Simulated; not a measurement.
# Collinear magnetic orders of Cu2SeO4, part 2 of 4

Wanted: the moments of Cu2SeO4 and the energy of each order that was tried.

Plane-wave spin-polarised DFT; first run at PBEsol with U = 6 eV on Cu d; each input names its own settings.

So far, largest site moment (μB): step 2 (run 1 (ferro ++++++++)) 0.650.

**3. Run 2 (antiferro ++−+−−+−)**

Level of this step: PBEsol with U = 6 eV on Cu d; plane-wave spin-polarised DFT, collinear, default PAW files, self-consistent single point.

Opposed moments come next; the k mesh has the same density, so that energies compare.

The shells start from the occupation matrices of the lowest run so far, in the hope that the orders share one orbital state.

Contents of input.yaml:

```yaml
crystal:
  lattice:
    - [6.9939661468, 0.0, 0.0]
    - [0.0, 5.93728289, 0.0]
    - [-6.6400588121, 0.0, 8.448531242]
  atoms:
    - { symbol: Cu, position: [0.49176833, 0.29589843, 0.24107872], spin: 1.0 }
    - { symbol: Cu, position: [0.50823167, 0.79589843, 0.25892128], spin: 1.0 }
    - { symbol: Cu, position: [0.50823167, 0.70410157, 0.75892128], spin: -1.0 }
    - { symbol: Cu, position: [0.0, 0.5, 0.5], spin: 1.0 }
    - { symbol: Cu, position: [0.0, 0.0, 0.0], spin: -1.0 }
    - { symbol: Cu, position: [0.5, 0.0, 0.0], spin: -1.0 }
    - { symbol: Cu, position: [0.5, 0.5, 0.5], spin: 1.0 }
    - { symbol: Cu, position: [0.49176833, 0.20410157, 0.74107872], spin: -1.0 }
    - { symbol: Se, position: [0.834201, 0.07470642, 0.59911622] }
    - { symbol: Se, position: [0.165799, 0.92529358, 0.40088378] }
    - { symbol: Se, position: [0.165799, 0.57470642, 0.90088378] }
    - { symbol: Se, position: [0.834201, 0.42529358, 0.09911622] }
    - { symbol: O, position: [0.04796893, 0.28722196, 0.09943518] }
    - { symbol: O, position: [0.95203107, 0.71277804, 0.90056482] }
    - { symbol: O, position: [0.58661987, 0.06193626, 0.39864056] }
    - { symbol: O, position: [0.34561456, 0.46851555, 0.59861863] }
    - { symbol: O, position: [0.73802554, 0.21541393, 0.15783271] }
    - { symbol: O, position: [0.26197446, 0.71541393, 0.34216729] }
    - { symbol: O, position: [0.34561456, 0.03148445, 0.09861863] }
    - { symbol: O, position: [0.04796893, 0.21277804, 0.59943518] }
    - { symbol: O, position: [0.41338013, 0.93806374, 0.60135944] }
    - { symbol: O, position: [0.65438544, 0.96851555, 0.90138137] }
    - { symbol: O, position: [0.95203107, 0.78722196, 0.40056482] }
    - { symbol: O, position: [0.73802554, 0.28458607, 0.65783271] }
    - { symbol: O, position: [0.41338013, 0.56193626, 0.10135944] }
    - { symbol: O, position: [0.26197446, 0.78458607, 0.84216729] }
    - { symbol: O, position: [0.58661987, 0.43806374, 0.89864056] }
    - { symbol: O, position: [0.65438544, 0.53148445, 0.40138137] }
magnetization:
  spin_polarized: true
kpoints:
  mp_grid: { grid: [4, 4, 4] }
hamiltonian:
  xc: pbesol
  hubbard:
    occupation_matrices:
      a0_more:
        matrix:
          - [0.9969, -0.0002, 0.001, 0.0019, -0.0003]
          - [-0.0002, 0.9974, -0.001, 0.0014, -0.0008]
          - [0.001, -0.001, 0.9923, -0.0006, -0.0009]
          - [0.0019, 0.0014, -0.0006, 0.9904, 0.0027]
          - [-0.0003, -0.0008, -0.0009, 0.0027, 0.9966]
      a0_less:
        matrix:
          - [0.9961, 0.0006, 0.0048, 0.0021, 0.0001]
          - [0.0006, 0.9861, -0.0771, -0.0049, -0.0053]
          - [0.0048, -0.0771, 0.4089, -0.0544, -0.0439]
          - [0.0021, -0.0049, -0.0544, 0.9833, -0.0007]
          - [0.0001, -0.0053, -0.0439, -0.0007, 0.9916]
      a1_more:
        matrix:
          - [0.9969, -0.0002, -0.001, 0.0019, 0.0003]
          - [-0.0002, 0.9974, 0.001, 0.0014, 0.0008]
          - [-0.001, 0.001, 0.9923, 0.0006, -0.0009]
          - [0.0019, 0.0014, 0.0006, 0.9904, -0.0027]
          - [0.0003, 0.0008, -0.0009, -0.0027, 0.9966]
      a1_less:
        matrix:
          - [0.9961, 0.0006, -0.0048, 0.0021, -0.0001]
          - [0.0006, 0.9861, 0.0771, -0.0049, 0.0053]
          - [-0.0048, 0.0771, 0.4089, 0.0544, -0.0439]
          - [0.0021, -0.0049, 0.0544, 0.9833, 0.0007]
          - [-0.0001, 0.0053, -0.0439, 0.0007, 0.9916]
      a2_more:
        matrix:
          - [0.9969, -0.0002, 0.001, 0.0019, -0.0003]
          - [-0.0002, 0.9974, -0.001, 0.0014, -0.0008]
          - [0.001, -0.001, 0.9923, -0.0006, -0.0009]
          - [0.0019, 0.0014, -0.0006, 0.9904, 0.0027]
          - [-0.0003, -0.0008, -0.0009, 0.0027, 0.9966]
      a2_less:
        matrix:
          - [0.9961, 0.0006, 0.0048, 0.0021, 0.0001]
          - [0.0006, 0.9861, -0.0771, -0.0049, -0.0053]
          - [0.0048, -0.0771, 0.4089, -0.0544, -0.0439]
          - [0.0021, -0.0049, -0.0544, 0.9833, -0.0007]
          - [0.0001, -0.0053, -0.0439, -0.0007, 0.9916]
      a3_more:
        matrix:
          - [0.9946, -0.0033, 0.0045, -0.0001, 0.0008]
          - [-0.0033, 0.9933, 0.0043, 0.0022, 0.0001]
          - [0.0045, 0.0043, 0.988, 0.0025, -0.0015]
          - [-0.0001, 0.0022, 0.0025, 0.9924, 0.0006]
          - [0.0008, 0.0001, -0.0015, 0.0006, 0.9969]
      a3_less:
        matrix:
          - [0.9918, -0.0085, 0.0007, 0.0108, -0.0033]
          - [-0.0085, 0.8698, -0.0789, 0.2035, -0.0718]
          - [0.0007, -0.0789, 0.928, 0.1423, -0.0511]
          - [0.0108, 0.2035, 0.1423, 0.6593, 0.1199]
          - [-0.0033, -0.0718, -0.0511, 0.1199, 0.9517]
      a4_more:
        matrix:
          - [0.9946, -0.0033, -0.0045, -0.0001, -0.0008]
          - [-0.0033, 0.9933, -0.0043, 0.0022, -0.0001]
          - [-0.0045, -0.0043, 0.988, -0.0025, -0.0015]
          - [-0.0001, 0.0022, -0.0025, 0.9924, -0.0006]
          - [-0.0008, -0.0001, -0.0015, -0.0006, 0.9969]
      a4_less:
        matrix:
          - [0.9918, -0.0085, -0.0007, 0.0108, 0.0033]
          - [-0.0085, 0.8698, 0.0789, 0.2035, 0.0718]
          - [-0.0007, 0.0789, 0.928, -0.1423, -0.0511]
          - [0.0108, 0.2035, -0.1423, 0.6593, -0.1199]
          - [0.0033, 0.0718, -0.0511, -0.1199, 0.9517]
      a5_more:
        matrix:
          - [0.9963, 0.0018, 0.0012, 0.0018, -0.0005]
          - [0.0018, 0.9938, 0.0016, -0.004, 0.0006]
          - [0.0012, 0.0016, 0.9859, 0.0032, 0.0032]
          - [0.0018, -0.004, 0.0032, 0.9929, -0.0003]
          - [-0.0005, 0.0006, 0.0032, -0.0003, 0.9966]
      a5_less:
        matrix:
          - [0.9616, 0.0802, 0.0498, 0.0814, -0.0425]
          - [0.0802, 0.7946, -0.1189, -0.1997, 0.1036]
          - [0.0498, -0.1189, 0.9101, -0.1157, 0.066]
          - [0.0814, -0.1997, -0.1157, 0.7989, 0.1015]
          - [-0.0425, 0.1036, 0.066, 0.1015, 0.9404]
      a6_more:
        matrix:
          - [0.9963, 0.0018, -0.0012, 0.0018, 0.0005]
          - [0.0018, 0.9938, -0.0016, -0.004, -0.0006]
          - [-0.0012, -0.0016, 0.9859, -0.0032, 0.0032]
          - [0.0018, -0.004, -0.0032, 0.9929, 0.0003]
          - [0.0005, -0.0006, 0.0032, 0.0003, 0.9966]
      a6_less:
        matrix:
          - [0.9616, 0.0802, -0.0498, 0.0814, 0.0425]
          - [0.0802, 0.7946, 0.1189, -0.1997, -0.1036]
          - [-0.0498, 0.1189, 0.9101, 0.1157, 0.066]
          - [0.0814, -0.1997, 0.1157, 0.7989, -0.1015]
          - [0.0425, -0.1036, 0.066, -0.1015, 0.9404]
      a7_more:
        matrix:
          - [0.9969, -0.0002, -0.001, 0.0019, 0.0003]
          - [-0.0002, 0.9974, 0.001, 0.0014, 0.0008]
          - [-0.001, 0.001, 0.9923, 0.0006, -0.0009]
          - [0.0019, 0.0014, 0.0006, 0.9904, -0.0027]
          - [0.0003, 0.0008, -0.0009, -0.0027, 0.9966]
      a7_less:
        matrix:
          - [0.9961, 0.0006, -0.0048, 0.0021, -0.0001]
          - [0.0006, 0.9861, 0.0771, -0.0049, 0.0053]
          - [-0.0048, 0.0771, 0.4089, 0.0544, -0.0439]
          - [0.0021, -0.0049, 0.0544, 0.9833, 0.0007]
          - [-0.0001, 0.0053, -0.0439, 0.0007, 0.9916]
    sites:
      - { site: 0, l: d, u_eff: 6.0, starting_ns: [{ spin: up, occupation_matrix: a0_more }, { spin: down, occupation_matrix: a0_less }] }
      - { site: 1, l: d, u_eff: 6.0, starting_ns: [{ spin: up, occupation_matrix: a1_more }, { spin: down, occupation_matrix: a1_less }] }
      - { site: 2, l: d, u_eff: 6.0, starting_ns: [{ spin: up, occupation_matrix: a2_less }, { spin: down, occupation_matrix: a2_more }] }
      - { site: 3, l: d, u_eff: 6.0, starting_ns: [{ spin: up, occupation_matrix: a3_more }, { spin: down, occupation_matrix: a3_less }] }
      - { site: 4, l: d, u_eff: 6.0, starting_ns: [{ spin: up, occupation_matrix: a4_less }, { spin: down, occupation_matrix: a4_more }] }
      - { site: 5, l: d, u_eff: 6.0, starting_ns: [{ spin: up, occupation_matrix: a5_less }, { spin: down, occupation_matrix: a5_more }] }
      - { site: 6, l: d, u_eff: 6.0, starting_ns: [{ spin: up, occupation_matrix: a6_more }, { spin: down, occupation_matrix: a6_less }] }
      - { site: 7, l: d, u_eff: 6.0, starting_ns: [{ spin: up, occupation_matrix: a7_less }, { spin: down, occupation_matrix: a7_more }] }
scf:
  occupations: { method: fermi_dirac, width: 0.02 }
  lower_state_search: "off"
checkpoint:
  write: ground.run
  compress: false
  write_wavefunctions: false
  write_every: 100000
```

Command:

```sh
$ dft run input.yaml --threads 32 --pin off --max-ram 92160MiB --backend cuda --events-out ev --progress --plain --runs-dir out --max-vram 78GiB
```

Numbers of over 12 decimals in the logs are rounded to 6 here.

The program printed:

```text
[...]
GPU FFT provider: cuFFT
GPU libraries: cuBLAS 13.8.1, cuFFT 12.4.0, cuSOLVER 12.3.2
[...]
Crystal: 28 atoms, lattice volume = 350.827 Å³
Basis set: ecut = 420 eV, 6857 PW (Γ)
Bands: 192, of which v1, the nominal top of the filled ones, is band 156 counted from 1 (155 counted from 0)
Symmetry: 1 space group operations
[...]
k-points: 36 of 64 (time reversal used)
[...]
Starting moments: Σ|m| = 8 μB on 8 of 28 sites
Starting magnetic order: altermagnet, d-wave, bulk spin-momentum locking; spin-degenerate plane through Γ normal to [0 1 0] of the run's lattice
[...]
GPU buffer pool allocated for 138240 grid points (all kernels)
[...]
SCF iter   1: F=—  HF=-83379.975753 eV  |F-HF|=—  |Δ(HF+E_count)|=         —  Δρ=1.14e-1 (↑1.14e-1 ↓1.14e-1)  dr2=1.93e2  dr2_m=1.56e1  M=-0.000 μB ∫|m|=1.102 μB  β_m=0.30  ethr=3.10e-3  ⟨swp⟩=5.8  Hψ=49507  notcnv=0  defer=113
[...]
SCF iter  22: F=-83350.135890 eV  HF=-83350.135890 eV  |F-HF|=8.03e-9  |Δ(HF+E_count)|=   8.53e-8  Δρ=1.30e-6 (↑1.30e-6 ↓1.30e-6)  dr2=1.48e-8  dr2_m=1.15e-9  M=0.000 μB ∫|m|=7.697 μB  ethr=1.22e-11  ⟨swp⟩=1.0  Hψ=36828  notcnv=0
SCF 1 converged in 22 iterations: F = -83350.135890 eV  dr2 = 1.48e-8
[...]
SCF converged after 22 iterations
an eigenvalue changed by more than its tolerance at an iteration that met the thresholds in force, so the SCF went on 2 times, its first undamped step at iteration 20: the last check found none over its tolerance
Magnetization: 0.0000 μB (156.0000 up, 156.0000 down)
Absolute magnetization: 7.6094 μB (∫|ρ↑−ρ↓|, with the PAW one-centre terms)
[...]
Per-site moments (μB) at R_I (Å): [(0.637348, 0.803685), (0.647792, 0.803685), (-0.647792, 0.803685), (0.605959, 0.795528), (-0.605959, 0.795528), (-0.603395, 0.797521), (0.603395, 0.797521), (-0.637347, 0.803685), (0.00847687, 0.702581), (0.00147108, 0.702581), (-0.00147108, 0.702581), (-0.00847688, 0.702581), (-0.069475, 0.702581), (-0.061068, 0.702581), (0.115089, 0.718600), (0.00676417, 0.797521), (-0.076945, 0.705828), (0.055473, 0.705828), (-0.0067642, 0.797521), (0.069475, 0.702581), (-0.100607, 0.718600), (-0.330185, 0.797521), (0.061068, 0.702581), (0.076945, 0.705828), (0.100607, 0.718600), (-0.055473, 0.705828), (-0.115089, 0.718600), (0.330185, 0.797521)]
Free energy (F): -83350.135890 eV
[...]
Internal energy: -83350.135890 eV  (E = F + TS)
E sigma→0 (E₀):  -83350.135890 eV
Fermi energy:    8.294873 eV
[...]
--- Specified on-site occupations, and those of the state reported ---
  electrons in the specified blocks: 74.8322 specified, 74.8286 found
  site 7 (l=d) ↑: largest change of an orbital's occupation 0.0148; electrons 4.3660 specified, 4.3735 found; spectral distance 0.0055
  site 0 (l=d) ↓: largest change of an orbital's occupation 0.0148; electrons 4.3660 specified, 4.3735 found; spectral distance 0.0055
[...]
and 8 further, of a largest change up to 0.0022
Occupation matrices written to <dir>
```

It took 11 s on 1 × NVIDIA GB200 with 32 threads of Arm Neoverse V2, shared host; peak memory 1.8 GiB.

Site moment by element, in μB:

```tsv
element	atoms	mean	spread (r.m.s.)	least	largest
Cu	8	0.000	0.624	-0.648	0.648
Se	4	0.000	0.006	-0.008	0.008
O	16	0.000	0.137	-0.330	0.330
```

The atoms farthest from the mean of their element:

```tsv
atom	x, y, z (Å)	site moment (μB)
Cu3	-1.48, 4.18, 6.41	-0.648
Cu2	1.84, 4.73, 2.19	0.648
Cu1	1.84, 1.76, 2.04	0.637
Cu8	-1.48, 1.21, 6.26	-0.637
Cu5	0.00, 0.00, 0.00	-0.606
Cu4	-3.32, 2.97, 4.22	0.606
Cu6	3.50, 0.00, 0.00	-0.603
Cu7	0.18, 2.97, 4.22	0.603
```

The run ends antiferromagnetic, with moments up to 0.648 μB, 0.415 meV an atom above the first run in free energy.

**4. Start 3: antiferro +−−−++−+**

A self-consistent run from these starting moments shows which magnetic state they lead to.

The shells start from the occupation matrices of the lowest run so far, in the hope that the orders share one orbital state.

input.yaml, as its differences from that of step 3:

```diff
@@ -7,9 +7,9 @@
     - { symbol: Cu, position: [0.49176833, 0.29589843, 0.24107872], spin: 1.0 }
-    - { symbol: Cu, position: [0.50823167, 0.79589843, 0.25892128], spin: 1.0 }
+    - { symbol: Cu, position: [0.50823167, 0.79589843, 0.25892128], spin: -1.0 }
     - { symbol: Cu, position: [0.50823167, 0.70410157, 0.75892128], spin: -1.0 }
-    - { symbol: Cu, position: [0.0, 0.5, 0.5], spin: 1.0 }
-    - { symbol: Cu, position: [0.0, 0.0, 0.0], spin: -1.0 }
-    - { symbol: Cu, position: [0.5, 0.0, 0.0], spin: -1.0 }
-    - { symbol: Cu, position: [0.5, 0.5, 0.5], spin: 1.0 }
-    - { symbol: Cu, position: [0.49176833, 0.20410157, 0.74107872], spin: -1.0 }
+    - { symbol: Cu, position: [0.0, 0.5, 0.5], spin: -1.0 }
+    - { symbol: Cu, position: [0.0, 0.0, 0.0], spin: 1.0 }
+    - { symbol: Cu, position: [0.5, 0.0, 0.0], spin: 1.0 }
+    - { symbol: Cu, position: [0.5, 0.5, 0.5], spin: -1.0 }
+    - { symbol: Cu, position: [0.49176833, 0.20410157, 0.74107872], spin: 1.0 }
     - { symbol: Se, position: [0.834201, 0.07470642, 0.59911622] }
@@ -156,9 +156,9 @@
       - { site: 0, l: d, u_eff: 6.0, starting_ns: [{ spin: up, occupation_matrix: a0_more }, { spin: down, occupation_matrix: a0_less }] }
-      - { site: 1, l: d, u_eff: 6.0, starting_ns: [{ spin: up, occupation_matrix: a1_more }, { spin: down, occupation_matrix: a1_less }] }
+      - { site: 1, l: d, u_eff: 6.0, starting_ns: [{ spin: up, occupation_matrix: a1_less }, { spin: down, occupation_matrix: a1_more }] }
       - { site: 2, l: d, u_eff: 6.0, starting_ns: [{ spin: up, occupation_matrix: a2_less }, { spin: down, occupation_matrix: a2_more }] }
-      - { site: 3, l: d, u_eff: 6.0, starting_ns: [{ spin: up, occupation_matrix: a3_more }, { spin: down, occupation_matrix: a3_less }] }
-      - { site: 4, l: d, u_eff: 6.0, starting_ns: [{ spin: up, occupation_matrix: a4_less }, { spin: down, occupation_matrix: a4_more }] }
-      - { site: 5, l: d, u_eff: 6.0, starting_ns: [{ spin: up, occupation_matrix: a5_less }, { spin: down, occupation_matrix: a5_more }] }
-      - { site: 6, l: d, u_eff: 6.0, starting_ns: [{ spin: up, occupation_matrix: a6_more }, { spin: down, occupation_matrix: a6_less }] }
-      - { site: 7, l: d, u_eff: 6.0, starting_ns: [{ spin: up, occupation_matrix: a7_less }, { spin: down, occupation_matrix: a7_more }] }
+      - { site: 3, l: d, u_eff: 6.0, starting_ns: [{ spin: up, occupation_matrix: a3_less }, { spin: down, occupation_matrix: a3_more }] }
+      - { site: 4, l: d, u_eff: 6.0, starting_ns: [{ spin: up, occupation_matrix: a4_more }, { spin: down, occupation_matrix: a4_less }] }
+      - { site: 5, l: d, u_eff: 6.0, starting_ns: [{ spin: up, occupation_matrix: a5_more }, { spin: down, occupation_matrix: a5_less }] }
+      - { site: 6, l: d, u_eff: 6.0, starting_ns: [{ spin: up, occupation_matrix: a6_less }, { spin: down, occupation_matrix: a6_more }] }
+      - { site: 7, l: d, u_eff: 6.0, starting_ns: [{ spin: up, occupation_matrix: a7_more }, { spin: down, occupation_matrix: a7_less }] }
 scf:
```

The program printed:

```text
[...]
GPU FFT provider: cuFFT
GPU libraries: cuBLAS 13.8.1, cuFFT 12.4.0, cuSOLVER 12.3.2
[...]
Crystal: 28 atoms, lattice volume = 350.827 Å³
Basis set: ecut = 420 eV, 6857 PW (Γ)
Bands: 192, of which v1, the nominal top of the filled ones, is band 156 counted from 1 (155 counted from 0)
Symmetry: 1 space group operations
[...]
Free energy (F): -83350.186355 eV
[...]
Internal energy: -83350.186355 eV  (E = F + TS)
E sigma→0 (E₀):  -83350.186355 eV
Fermi energy:    8.225429 eV
[...]
--- Specified on-site occupations, and those of the state reported ---
  electrons in the specified blocks: 74.8322 specified, 74.8499 found
[...]
and 8 further, of a largest change up to 0.0034
Occupation matrices written to <dir>
[key lines of the parts left out:]
SCF converged after 22 iterations
Magnetization: 0.0000 μB (156.0000 up, 156.0000 down)
```

Elapsed: 11 s, on 1 × NVIDIA GB200 with 32 threads; peak memory 1.8 GiB.

Site moment by element, in μB:

```tsv
element	atoms	mean	spread (r.m.s.)	least	largest
Cu	8	0.000	0.618	-0.636	0.636
Se	4	0.000	0.005	-0.007	0.007
O	16	0.000	0.098	-0.185	0.185
```

The atoms farthest from the mean of their element:

```tsv
atom	x, y, z (Å)	site moment (μB)
Cu1	1.84, 1.76, 2.04	0.636
Cu2	1.84, 4.73, 2.19	-0.636
Cu3	-1.48, 4.18, 6.41	-0.627
Cu8	-1.48, 1.21, 6.26	0.627
Cu4	-3.32, 2.97, 4.22	-0.606
Cu5	0.00, 0.00, 0.00	0.606
Cu6	3.50, 0.00, 0.00	0.603
Cu7	0.18, 2.97, 4.22	-0.603
```

The run ends antiferromagnetic, with moments up to 0.636 μB, 1.39 meV an atom below the first run in free energy.

(Part 2 of 4 ends here.)

[Logs and program files are shortened in this print: banners, set-up blocks, solver, clock and traceback lines can be left out without a mark of their own.]

[Logs are printed without paths, hosts, clocks, repeated set-up lines and the standing remarks that a program may print on its own settings, such as how far it seeks lower states.]

[Hosts, paths, dates, database ids (printed as entryN), source tags and the programs' standing remarks are cut or masked in the printed files.]

[Where a cell is said to come from a database of computed structures, the database is the Materials Project.]
